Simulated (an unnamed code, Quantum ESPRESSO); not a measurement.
# Bilayer T-MoS2: surface electronic structure, part 4 of 5

Wanted: the bands by layer, the work function or ionisation potential, and valence spectra of bilayer T-MoS2.

The unnamed code and Quantum ESPRESSO 7.5; DFT, LDA, plane-wave PAW, default files, scalar-relativistic (the session's first sound run).

So far, work function, upper face (eV): 5.33 in steps 3, 4 and 6.

## (7) Projected DOS and spectra

Level of this step: DFT, LDA, plane waves, ultrasoft GBRV pseudopotentials, scalar-relativistic (Quantum ESPRESSO).

projwfc.x splits the states by atom and shell, which the spectra need, since each shell has its own cross section.

projwfc.in

```
&projwfc
  prefix = 'pes'
  outdir = './tmp'
  filpdos = 'pes'
  ngauss = 0
  degauss = 0.00882
  DeltaE = 0.05
  Emin = -26.41
  Emax = 15.59
/
```

The run is started by

```console
> OMP_NUM_THREADS=1 mpirun -n 8 projwfc.x -in projwfc.in > projwfc.out
```

What it wrote:

```text
[banner, memory and clock lines left out]
Program PROJWFC v.7.5 starts

          URL

     ./tmp/pes.save/

     IMPORTANT: XC functional enforced from input :
     Exchange-correlation= PZ
                           (   1   1   0   0   0   0   0)
     Any further DFT definition will be discarded
     Please, verify this is what you really want

     negative rho (up, down):  2.794E-03 0.000E+00

     Gaussian broadening (read from input): ngauss,degauss=   0    0.008820

     Calling projwave ....
     one sub-group per band group will be used

     linear algebra parallelized on   4 procs

  Problem Sizes
  natomwfc =           42
  nx       =           21
  nbnd     =           34
  nkstot   =           19
  npwx     =          746
  nkb      =          108

     Atomic states used for projection
     (read from pseudopotential files):

     state #   1: atom   1 (S  ), wfc  1 (l=0 m= 1)
     state #   2: atom   1 (S  ), wfc  2 (l=1 m= 1)
     state #   3: atom   1 (S  ), wfc  2 (l=1 m= 2)
     state #   4: atom   1 (S  ), wfc  2 (l=1 m= 3)
     state #   5: atom   2 (Mo ), wfc  1 (l=0 m= 1)
     state #   6: atom   2 (Mo ), wfc  2 (l=1 m= 1)
     state #   7: atom   2 (Mo ), wfc  2 (l=1 m= 2)
     state #   8: atom   2 (Mo ), wfc  2 (l=1 m= 3)
     state #   9: atom   2 (Mo ), wfc  3 (l=2 m= 1)
     state #  10: atom   2 (Mo ), wfc  3 (l=2 m= 2)
     state #  11: atom   2 (Mo ), wfc  3 (l=2 m= 3)
     state #  12: atom   2 (Mo ), wfc  3 (l=2 m= 4)
     state #  13: atom   2 (Mo ), wfc  3 (l=2 m= 5)
     state #  14: atom   2 (Mo ), wfc  4 (l=0 m= 1)
     state #  15: atom   2 (Mo ), wfc  5 (l=1 m= 1)
     state #  16: atom   2 (Mo ), wfc  5 (l=1 m= 2)
     state #  17: atom   2 (Mo ), wfc  5 (l=1 m= 3)
     state #  18: atom   3 (S  ), wfc  1 (l=0 m= 1)
     state #  19: atom   3 (S  ), wfc  2 (l=1 m= 1)
     state #  20: atom   3 (S  ), wfc  2 (l=1 m= 2)
     state #  21: atom   3 (S  ), wfc  2 (l=1 m= 3)
     state #  22: atom   4 (S  ), wfc  1 (l=0 m= 1)
     state #  23: atom   4 (S  ), wfc  2 (l=1 m= 1)
     state #  24: atom   4 (S  ), wfc  2 (l=1 m= 2)
     state #  25: atom   4 (S  ), wfc  2 (l=1 m= 3)
     state #  26: atom   5 (Mo ), wfc  1 (l=0 m= 1)
     state #  27: atom   5 (Mo ), wfc  2 (l=1 m= 1)
     state #  28: atom   5 (Mo ), wfc  2 (l=1 m= 2)
     state #  29: atom   5 (Mo ), wfc  2 (l=1 m= 3)
     state #  30: atom   5 (Mo ), wfc  3 (l=2 m= 1)
     state #  31: atom   5 (Mo ), wfc  3 (l=2 m= 2)
     state #  32: atom   5 (Mo ), wfc  3 (l=2 m= 3)
     state #  33: atom   5 (Mo ), wfc  3 (l=2 m= 4)
     state #  34: atom   5 (Mo ), wfc  3 (l=2 m= 5)
     state #  35: atom   5 (Mo ), wfc  4 (l=0 m= 1)
     state #  36: atom   5 (Mo ), wfc  5 (l=1 m= 1)
     state #  37: atom   5 (Mo ), wfc  5 (l=1 m= 2)
     state #  38: atom   5 (Mo ), wfc  5 (l=1 m= 3)
     state #  39: atom   6 (S  ), wfc  1 (l=0 m= 1)
     state #  40: atom   6 (S  ), wfc  2 (l=1 m= 1)
     state #  41: atom   6 (S  ), wfc  2 (l=1 m= 2)
     state #  42: atom   6 (S  ), wfc  2 (l=1 m= 3)

 k =   0.0000000000  0.0000000000  0.0000000000
==== e(   1) =   -57.86733 eV ====
     psi = 0.477*[#   5]+0.477*[#  26]+0.010*[#  14]+0.010*[#  35]+0.005*[#   2]
          +0.005*[#  40]+0.005*[#  19]+0.005*[#  23]+0.001*[#   9]+0.001*[#  30]

    |psi|^2 = 1.000
==== e(   2) =   -57.86733 eV ====
     psi = 0.476*[#   5]+0.476*[#  26]+0.009*[#  14]+0.009*[#  35]+0.007*[#  19]
          +0.007*[#  23]+0.006*[#   2]+0.006*[#  40]+0.001*[#   9]+0.001*[#  30]

    |psi|^2 = 1.000
==== e(   3) =   -32.09094 eV ====
     psi = 0.483*[#   6]+0.483*[#  27]+0.007*[#  15]+0.007*[#  36]+0.003*[#   2]
          +0.003*[#  40]+0.003*[#  19]+0.003*[#  23]+0.002*[#   1]+0.002*[#  39]
          +0.002*[#  18]+0.002*[#  22]
    |psi|^2 = 1.000
==== e(   4) =   -32.09067 eV ====
     psi = 0.483*[#   6]+0.483*[#  27]+0.006*[#  15]+0.006*[#  36]+0.003*[#  19]
          +0.003*[#  23]+0.003*[#   2]+0.003*[#  40]+0.002*[#   1]+0.002*[#  18]
          +0.002*[#  22]+0.002*[#  39]
    |psi|^2 = 1.000
==== e(   5) =   -31.80413 eV ====
     psi = 0.241*[#   7]+0.241*[#   8]+0.241*[#  28]+0.241*[#  29]+0.009*[#  16]
          +0.009*[#  17]+0.009*[#  37]+0.009*[#  38]
    |psi|^2 = 1.000
==== e(   6) =   -31.80413 eV ====
     psi = 0.241*[#   7]+0.241*[#   8]+0.241*[#  28]+0.241*[#  29]+0.009*[#  16]
          +0.009*[#  17]+0.009*[#  37]+0.009*[#  38]
    |psi|^2 = 1.000
==== e(   7) =   -31.80413 eV ====
     psi = 0.240*[#   7]+0.240*[#   8]+0.240*[#  28]+0.240*[#  29]+0.009*[#  16]
          +0.009*[#  17]+0.009*[#  37]+0.009*[#  38]
    |psi|^2 = 1.000
==== e(   8) =   -31.80413 eV ====
     psi = 0.240*[#   7]+0.240*[#   8]+0.240*[#  28]+0.240*[#  29]+0.009*[#  16]
          +0.009*[#  17]+0.009*[#  37]+0.009*[#  38]
    |psi|^2 = 1.000
==== e(   9) =   -12.02189 eV ====
     psi = 0.197*[#  18]+0.197*[#  22]+0.187*[#  14]+0.187*[#  35]+0.070*[#   1]
          +0.070*[#  39]+0.032*[#  15]+0.032*[#  36]+0.008*[#   5]+0.008*[#  26]
          +0.003*[#   9]+0.003*[#  30]
    |psi|^2 = 1.000
==== e(  10) =   -11.49545 eV ====
     psi = 0.191*[#  14]+0.191*[#  35]+0.173*[#   1]+0.173*[#  39]+0.097*[#  18]
          +0.097*[#  22]+0.014*[#  15]+0.014*[#  36]+0.011*[#   5]+0.011*[#  26]
          +0.009*[#  19]+0.009*[#  23]+0.003*[#   2]+0.003*[#  40]+0.002*[#   9]
          +0.002*[#  30]
    |psi|^2 = 1.000
==== e(  11) =   -10.75979 eV ====
     psi = 0.213*[#  15]+0.213*[#  36]+0.203*[#   1]+0.203*[#  39]+0.050*[#  18]
          +0.050*[#  22]+0.020*[#  14]+0.020*[#  35]+0.010*[#   6]+0.010*[#  27]
          +0.001*[#  19]+0.001*[#  23]+0.001*[#   2]+0.001*[#   5]+0.001*[#  26]
          +0.001*[#  40]
    |psi|^2 = 0.999
==== e(  12) =   -10.15108 eV ====
     psi = 0.193*[#  18]+0.193*[#  22]+0.188*[#  15]+0.188*[#  36]+0.095*[#   1]
          +0.095*[#  39]+0.012*[#   6]+0.012*[#  27]+0.007*[#  14]+0.007*[#  35]
          +0.005*[#  19]+0.005*[#  23]
    |psi|^2 = 0.999
==== e(  13) =    -3.80420 eV ====
     psi = 0.232*[#  19]+0.232*[#  23]+0.112*[#   9]+0.112*[#  30]+0.080*[#   2]
          +0.080*[#  40]+0.034*[#  14]+0.034*[#  35]+0.022*[#   1]+0.022*[#  39]
          +0.013*[#   5]+0.013*[#  26]+0.004*[#  18]+0.004*[#  22]
    |psi|^2 = 0.993
==== e(  14) =    -2.75212 eV ====
     psi = 0.184*[#   9]+0.184*[#  30]+0.171*[#   2]+0.171*[#  40]+0.047*[#  19]
          +0.047*[#  23]+0.032*[#  18]+0.032*[#  22]+0.031*[#  14]+0.031*[#  35]
          +0.015*[#   1]+0.015*[#  39]+0.011*[#   5]+0.011*[#  26]+0.001*[#  15]
          +0.001*[#  36]
    |psi|^2 = 0.985
==== e(  15) =    -0.48178 eV ====
     psi = 0.239*[#   2]+0.239*[#  40]+0.203*[#  19]+0.203*[#  23]+0.037*[#   9]
[...]
+0.002*[#  14]+0.002*[#  35]+0.001*[#  18]+0.001*[#  22]
[...]
+0.001*[#  22]+0.001*[#  39]
[...]
+0.002*[#  42]
[...]
+0.002*[#  42]
[...]
+0.003*[#  25]
[...]
+0.003*[#  25]
[...]
+0.001*[#  36]
[...]
+0.001*[#  38]
[...]
+0.001*[#  38]
[...]
+0.001*[#  37]+0.001*[#  38]
[...]
+0.001*[#  37]+0.001*[#  38]
[...]
+0.035*[#  34]
[...]
+0.035*[#  34]
[...]
k =   0.0000000000  0.0962250448  0.0000000000
[...]
+0.004*[#  14]+0.004*[#  35]
[...]
+0.004*[#  14]+0.004*[#  35]
[...]
+0.002*[#  18]+0.002*[#  22]
[...]
+0.002*[#  22]+0.002*[#  39]
[...]
+0.008*[#  17]+0.008*[#  37]+0.008*[#  38]
[...]
+0.008*[#  17]+0.008*[#  37]+0.008*[#  38]
[...]
+0.001*[#  26]+0.001*[#  19]+0.001*[#  23]+0.001*[#  40]
[...]
+0.001*[#  17]+0.001*[#  37]+0.001*[#  38]
[...]
+0.006*[#  22]+0.002*[#   6]+0.002*[#  27]
[...]
+0.011*[#   9]+0.011*[#  30]+0.005*[#  15]+0.005*[#  36]
[...]
+0.004*[#  31]+0.004*[#  32]+0.003*[#   6]+0.003*[#  27]
[...]
+0.001*[#  37]+0.001*[#  38]
[...]
+0.004*[#  14]+0.004*[#  35]+0.004*[#  39]
[...]
+0.006*[#  22]+0.003*[#  19]+0.003*[#  23]
[...]
+0.001*[#  36]+0.001*[#   1]+0.001*[#  39]
[...]
+0.001*[#  37]+0.001*[#  38]
[...]
k =   0.0000000000  0.1924500897  0.0000000000
[...]
+0.002*[#  19]+0.002*[#  23]
[...]
+0.002*[#   2]+0.002*[#  40]
[...]
+0.007*[#  17]+0.007*[#  37]+0.007*[#  38]
[...]
+0.007*[#  17]+0.007*[#  37]+0.007*[#  38]
[...]
+0.001*[#   3]+0.001*[#   4]+0.001*[#  41]+0.001*[#  42]
[...]
+0.001*[#  21]+0.001*[#  24]+0.001*[#  25]
[...]
+0.001*[#   7]+0.001*[#   8]+0.001*[#  28]+0.001*[#  29]
[...]
+0.003*[#  38]+0.003*[#  39]+0.002*[#  14]+0.002*[#  35]
[...]
+0.002*[#  37]+0.002*[#  38]+0.001*[#   6]+0.001*[#  27]
[...]
+0.003*[#  38]+0.002*[#   1]+0.002*[#  39]
[...]
+0.004*[#  35]+0.003*[#  15]+0.003*[#  36]
[...]
+0.002*[#  37]+0.002*[#  38]+0.001*[#  15]+0.001*[#  36]
[...]
+0.001*[#  16]+0.001*[#  17]+0.001*[#  37]+0.001*[#  38]
[...]
+0.002*[#  37]+0.002*[#  38]+0.001*[#  14]+0.001*[#  35]
[...]
k =   0.0000000000  0.2886751345  0.0000000000
[...]
+0.006*[#  14]+0.006*[#  35]+0.002*[#  15]+0.002*[#  36]
[...]
+0.002*[#  18]+0.002*[#  22]+0.001*[#  14]+0.001*[#  35]
[...]
k =   0.0000000000  0.3849001794  0.0000000000
[...]
+0.001*[#  19]+0.001*[#  23]+0.001*[#   3]+0.001*[#   4]
[...]
+0.002*[#  16]+0.002*[#  17]+0.002*[#  37]+0.002*[#  38]
[...]
k =   0.0000000000  0.4811252242  0.0000000000
[...]
k =   0.0000000000 -0.5773502690  0.0000000000
[...]
+0.002*[#  24]+0.002*[#  25]
[...]
+0.001*[#  18]+0.001*[#  22]
[...]
+0.001*[#  15]+0.001*[#  36]
[...]
+0.115*[#  21]+0.115*[
[... cut ...]
*[#  37]
[...]
+0.002*[#  16]+0.002*[#  17]+0.002*[#  37]+0.002*[#  38]
[...]
+0.002*[#  16]+0.002*[#  17]+0.002*[#  37]+0.002*[#  38]
[...]
+0.001*[#   3]+0.001*[#   4]
[...]
+0.001*[#   3]+0.001*[#   4]
[...]
+0.002*[#  28]+0.002*[#  29]+0.001*[#   6]+0.001*[#  27]
[...]
+0.003*[#  37]+0.003*[#  38]+0.002*[#   5]+0.002*[#  26]
[...]
+0.004*[#  37]+0.004*[#  38]+0.001*[#   5]+0.001*[#  26]
[...]
+0.002*[#   1]+0.002*[#  39]+0.001*[#   6]+0.001*[#  27]
[...]
+0.001*[#   8]+0.001*[#  28]+0.001*[#  29]
[...]
+0.001*[#  26]+0.002*[#  28]+0.002*[#  29]
[...]
+0.001*[#   5]+0.001*[#  26]
[...]
+0.001*[#   8]+0.001*[#  28]+0.001*[#  29]
[...]
+0.007*[#  37]+0.007*[#  38]+0.003*[#  15]+0.003*[#  36]
[...]
+0.002*[#  14]+0.002*[#  35]
[...]
+0.006*[#  31]+0.006*[#  32]+0.003*[#  18]+0.003*[#  22]
[...]
+0.001*[#  35]
[...]
+0.002*[#  17]+0.002*[#  37]+0.002*[#  38]
[...]
+0.001*[#  17]+0.001*[#  37]+0.001*[#  38]
[...]
+0.003*[#  38]+0.001*[#   1]+0.001*[#  39]
[...]
+0.002*[#  38]+0.001*[#   2]+0.001*[#  40]
[...]
+0.002*[#  22]+0.002*[#  15]+0.002*[#  36]
[...]
+0.001*[#  30]
[...]
+0.001*[#  14]+0.001*[#  35]
[...]
k =   0.1666666667  0.4811252242  0.0000000000
[...]
+0.002*[#  42]
    |psi|^2 = 1.000
==== e(   2) =   -57.80166 eV ====
     psi = 0.472*[#   5]+0.472*[#  26]+0.010*[#  14]+0.010*[#  35]+0.005*[#  16]
[...]
+0.002*[#  42]
    |psi|^2 = 1.000
==== e(   3) =   -32.29774 eV ====
     psi = 0.242*[#   7]+0.242*[#   8]+0.242*[#  28]+0.242*[#  29]+0.003*[#   2]
[...]
+0.001*[#  39]
    |psi|^2 = 1.000
==== e(   4) =   -32.29773 eV ====
     psi = 0.242*[#   7]+0.242*[#   8]+0.242*[#  28]+0.242*[#  29]+0.003*[#   2]
          +0.003*[#  19]+0.003*[#  23]+0.003*[#  40]+0.002*[#  16]+0.002*[#  17]
          +0.002*[#  37]+0.002*[#  38]+0.001*[#   1]+0.001*[#  18]+0.001*[#  22]
          +0.001*[#  39]
    |psi|^2 = 1.000
==== e(   5) =   -32.01074 eV ====
     psi = 0.242*[#   7]+0.242*[#   8]+0.242*[#  28]+0.242*[#  29]+0.004*[#   6]
          +0.004*[#  27]+0.002*[#  16]+0.002*[#  17]+0.002*[#  37]+0.002*[#  38]

    |psi|^2 = 1.000
==== e(   6) =   -32.01074 eV ====
     psi = 0.242*[#   7]+0.242*[#   8]+0.242*[#  28]+0.242*[#  29]+0.004*[#   6]
          +0.004*[#  27]+0.002*[#  16]+0.002*[#  17]+0.002*[#  37]+0.002*[#  38]

    |psi|^2 = 1.000
==== e(   7) =   -31.97223 eV ====
     psi = 0.483*[#   6]+0.483*[#  27]+0.002*[#   3]+0.002*[#   4]+0.002*[#   7]
          +0.002*[#   8]+0.002*[#  20]+0.002*[#  21]+0.002*[#  24]+0.002*[#  25]
          +0.002*[#  15]+0.002*[#  28]+0.002*[#  29]+0.002*[#  36]+0.002*[#  41]
          +0.002*[#  42]
    |psi|^2 = 1.000
==== e(   8) =   -31.97218 eV ====
     psi = 0.483*[#   6]+0.483*[#  27]+0.003*[#  15]+0.003*[#  36]+0.002*[#   3]
          +0.002*[#   4]+0.002*[#   7]+0.002*[#   8]+0.002*[#  41]+0.002*[#  42]
          +0.002*[#  20]+0.002*[#  21]+0.002*[#  24]+0.002*[#  25]+0.002*[#  28]
          +0.002*[#  29]
    |psi|^2 = 1.000
==== e(   9) =    -9.80355 eV ====
     psi = 0.284*[#  18]+0.284*[#  22]+0.073*[#   1]+0.073*[#  39]+0.031*[#  10]
          +0.031*[#  11]+0.031*[#  31]+0.031*[#  32]+0.014*[#  15]+0
```

Numbers from this step:

| Item | Value |
| --- | --- |
| share of occupied states in no projected shell | 0.0086 of the occupied states in the window |
| DOS at the Fermi level | 1.901 states/eV/cell |

(Continued in part 5 of 5.)

[Logs are printed without paths, hosts, clocks, repeated set-up lines and the standing remarks that a program may print on its own settings, such as how far it seeks lower states.]

[Hosts, paths, dates, database ids (printed as entryN), source tags and the programs' standing remarks are cut or masked in the printed files.]

[Maps of the electrostatic potential energy from the unnamed code leave out the sawtooth potential of an applied field or a dipole correction, so their vacuum need not be flat; work functions include it.]
